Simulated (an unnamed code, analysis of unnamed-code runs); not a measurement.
# Preparing SrClF (P4/nmm) as a host crystal, part 2 of 2

Aim: the runs on the perfect crystal SrClF (P4/nmm) that a defect calculation needs first.

unnamed code; plane-wave PAW DFT, LDA; relaxation of the host's cell and atoms (the session's first sound run).

So far. Step 3 (Dielectric tensors of the host): The principal values of the electronic dielectric tensor are 3.02, 3.08 and 3.08. The principal values of the static dielectric tensor are 7.61, 7.75 and 7.75.

### 6. Defect free supercell relaxed from its symmetric sites

This cell, the one that will hold the defects, is built from the relaxed host. Its coarser k-points can move the atoms a little, so it is relaxed from the symmetric sites, as the reference for the test of stability.

This step: plane-wave PAW DFT, LDA; relaxation of the defect-free supercell from its symmetric sites (unnamed code).

Contents of pristine.symmetric/input.yaml:

```yaml
crystal:
  lattice:
    - [-8.0362463837, 8.0362463837, 13.5963902664]
    - [8.0362463837, -8.0362463837, 13.5963902664]
    - [8.0362463837, 8.0362463837, -13.5963902664]
  atoms:
    - { symbol: Sr, position: [0.0745151271, 0.1995151271, 0.375] }
    - { symbol: Sr, position: [0.0745151271, 0.4495151271, 0.125] }
    - { symbol: Sr, position: [0.3245151271, 0.1995151271, 0.125] }
    - { symbol: Sr, position: [0.3245151271, 0.4495151271, 0.375] }
    - { symbol: Sr, position: [0.0504848729, 0.1754848729, 0.125] }
    - { symbol: Sr, position: [0.0504848729, 0.4254848729, 0.375] }
    - { symbol: Sr, position: [0.3004848729, 0.1754848729, 0.375] }
    - { symbol: Sr, position: [0.3004848729, 0.4254848729, 0.125] }
    - { symbol: Cl, position: [0.1609737099, 0.03597371, 0.375] }
    - { symbol: Cl, position: [0.1609737099, 0.28597371, 0.125] }
    - { symbol: Cl, position: [0.41097371, 0.03597371, 0.125] }
    - { symbol: Cl, position: [0.41097371, 0.28597371, 0.375] }
    - { symbol: Cl, position: [0.2140262901, 0.08902629, 0.125] }
    - { symbol: Cl, position: [0.2140262901, 0.33902629, 0.375] }
    - { symbol: Cl, position: [0.46402629, 0.08902629, 0.375] }
    - { symbol: Cl, position: [0.46402629, 0.33902629, 0.125] }
    - { symbol: F, position: [0.125, 0.125, 0.25] }
    - { symbol: F, position: [0.125, 0.375, 0.0] }
    - { symbol: F, position: [0.375, 0.125, 0.0] }
    - { symbol: F, position: [0.375, 0.375, 0.25] }
    - { symbol: F, position: [0.0, 0.0, 0.0] }
    - { symbol: F, position: [0.0, 0.25, 0.25] }
    - { symbol: F, position: [0.25, 0.0, 0.25] }
    - { symbol: F, position: [0.25, 0.25, 0.0] }
    - { symbol: Sr, position: [0.0745151271, 0.1995151271, 0.875] }
    - { symbol: Sr, position: [0.0745151271, 0.4495151271, 0.625] }
    - { symbol: Sr, position: [0.3245151271, 0.1995151271, 0.625] }
    - { symbol: Sr, position: [0.3245151271, 0.4495151271, 0.875] }
    - { symbol: Sr, position: [0.0504848729, 0.1754848729, 0.625] }
    - { symbol: Sr, position: [0.0504848729, 0.4254848729, 0.875] }
[... 156 atom lines left out ...]
    - { symbol: F, position: [0.875, 0.625, 0.5] }
    - { symbol: F, position: [0.875, 0.875, 0.75] }
    - { symbol: F, position: [0.5, 0.5, 0.5] }
    - { symbol: F, position: [0.5, 0.75, 0.75] }
    - { symbol: F, position: [0.75, 0.5, 0.75] }
    - { symbol: F, position: [0.75, 0.75, 0.5] }
basis:
  ecutwfc: 420
  xc_grid: 2
hamiltonian:
  xc: lda
kpoints:
  mp_grid: { grid: [1, 1, 1] }
scf:
  occupations: { method: fermi_dirac, width: 0.01 }
  max_iter: 80
output:
  forces: true
relax:
  f_tol: 0.01
  max_steps: 60
  escape_saddle: false
checkpoint:
  write: "../pristine.symmetric.run"
  compress: false
  write_wavefunctions: false
  write_every: 100000
```

Run with:

```sh
dft run input.yaml --threads 12 --pin off --max-ram 56524MiB --backend cuda --events-out ev --progress --plain --runs-dir out
```

The log of the run:

```text
[...]
Crystal: 192 atoms, lattice volume = 3512.288 Å³
Basis set: ecut = 420 eV, 68681 PW (Γ), exchange–correlation on 240×240×240 points (8 copies of the dense FFT grid, shifted against one another)
Bands: 960, of which v1, the nominal top of the filled ones, is band 768 counted from 1 (767 counted from 0)
[...]
SCF 1 converged in 7 iterations: F = -338522.221106 eV  dr2 = 2.05e-7
[...]
relax step   1: F+E_penalty+E_count = -338522.22110650 eV  Δ(F+E_penalty+E_count) = +0.000e0 eV  max|allowed force component| = 1.333e-3 eV/Å  Δτ_max = 0.0000 Å  (7 SCF iters, dr2 threshold 2.50e-6 eV [...]
[...]
SCF iter   1: F=—  HF=-338522.221107 eV  |F-HF|=—  |Δ(HF+E_count)|=         —  Δρ=2.68e-6  dr2=2.06e-7  ethr=1.31e-11  ⟨swp⟩=1.0  Hψ=2711  notcnv=0  defer=188
[...]
SCF iter   2: F=-338522.221106 eV  HF=-338522.221106 eV  |F-HF|=1.11e-9  |Δ(HF+E_count)|=   1.06e-8  Δρ=1.30e-6  dr2=6.83e-8  ethr=6.51e-12  ⟨swp⟩=2.0  Hψ=3206  notcnv=0
SCF 2 converged in 2 iterations: F = -338522.221106 eV  dr2 = 6.83e-8
relax step   2: F+E_penalty+E_count = -338522.22110649 eV  Δ(F+E_penalty+E_count) = +7.334e-9 eV  max|allowed force component| = 1.361e-3 eV/Å  Δτ_max = 0.0000 Å  (2 SCF iters, accepted)
SCF converged after 2 iterations
[...]
```

Wall time 5 s (1 × NVIDIA GB200 with 12 threads of Arm Neoverse V2, shared host); peak memory 1.7 GiB; 7.9 s of CPU time.

No atom moved by 0.005 Å in the relaxation.

### 7. Defect free supercell relaxed from displaced atoms

This step: plane-wave PAW DFT, LDA; relaxation of the defect-free supercell from random displacements, a test of the host's stability (unnamed code).

pristine.rattled/input.yaml, as its differences from pristine.symmetric/input.yaml of step 6:

```diff
@@ -57,6 +57,6 @@
   f_tol: 0.01
-  max_steps: 60
-  escape_saddle: false
+  max_steps: 120
+  random_displacement: { amplitude: 0.08, seed: 57 }
 checkpoint:
-  write: "../pristine.symmetric.run"
+  write: "../pristine.rattled.run"
   compress: false
```

The log of the run:

```text
[...]
Crystal: 192 atoms, lattice volume = 3512.288 Å³
Basis set: ecut = 420 eV, 68681 PW (Γ), exchange–correlation on 240×240×240 points (8 copies of the dense FFT grid, shifted against one another)
Bands: 960, of which v1, the nominal top of the filled ones, is band 768 counted from 1 (767 counted from 0)
[...]
k-points: 1
[...]
SCF 1 converged in 7 iterations: F = -338519.066343 eV  dr2 = 2.28e-6
[...]
relax step   1: F+E_penalty+E_count = -338519.06634293 eV  Δ(F+E_penalty+E_count) = +0.000e0 eV  max|allowed force component| = 8.345e-1 eV/Å  Δτ_max = 0.0000 Å  (7 SCF iters, dr2 threshold 2.50e-6 eV [...]
[...]
SCF iter   2: F=—  HF=-338521.487058 eV  |F-HF|=—  |Δ(HF+E_count)|=    3.28e0  Δρ=7.25e-3  dr2=1.82e0  ethr=6.44e-4  ⟨swp⟩=4.0  Hψ=2021  notcnv=0  defer=61
[...]
SCF iter   7: F=-338520.771769 eV  HF=-338520.771783 eV  |F-HF|=1.39e-5  |Δ(HF+E_count)|=   1.11e-5  Δρ=2.89e-5  dr2=1.74e-5  ethr=2.83e-9  ⟨swp⟩=4.0  Hψ=2746  notcnv=0
[...]
SCF 5 converged in 6 iterations: F = -338522.221098 eV  dr2 = 3.73e-8
[...]
relax step   5: F+E_penalty+E_count = -338522.22109842 eV  Δ(F+E_penalty+E_count) = -2.443e-3 eV  max|allowed force component| = 1.474e-3 eV/Å  Δτ_max = 0.0071 Å  (6 SCF iters, accepted)
SCF converged after 6 iterations
[...]
```

Elapsed: 7.9 s, on 1 × NVIDIA GB200 with 12 threads; peak memory 1.7 GiB; 19 s of CPU time.

The steps of the relaxation:

```csv
step,energy less that of the first step (eV),largest force component (eV/Å)
1,0.0000,0.8345
2,-1.7054,0.9080
3,-3.1523,0.0249
4,-3.1523,0.0242
5,-3.1548,0.0015
```

The relaxation ends 16 meV an atom lower than the displaced start, with a largest force component of 0.0015 eV/Å.

### 8. Summary of results

| Property | Result |
| --- | --- |
| primitive cell vectors, lengths | 4.018, 4.018, 6.798 Å |
| electronic dielectric constant | principal values (3.02, 3.08, 3.08) |
| static dielectric constant | principal values (7.61, 7.75, 7.75) |
| gap on the k-mesh of the response run (PBEsol) | 5.66 eV |
| supercell relaxed in its symmetry less the displaced and relaxed one | 0.000 eV |
| energy an atom at the zone centre alone less that on the dense mesh | 0.000 eV |

What this shows: Step 7: The energy fell by 3.155 eV from the randomly displaced start; the atoms end within 0.005 Å of the sites as typed, once the mean shift is taken out. The displaced cell ends within 0.01 eV of the symmetric one relaxed in its symmetry, so no lower structure shows in this supercell. The k-mesh can miss the band edges, so this gap is an upper bound at this level. All at zero temperature.

[Logs are printed without paths, hosts, clocks, repeated set-up lines and the standing remarks that a program may print on its own settings, such as how far it seeks lower states.]

[Hosts, paths, dates, database ids (printed as entryN), source tags and the programs' standing remarks are cut or masked in the printed files.]

[Runs of the host that timed out are not shown.]

[For some hosts the program warned that the k-mesh of the response run may be too coarse for force constants and the static dielectric constant; such warnings are not always shown.]
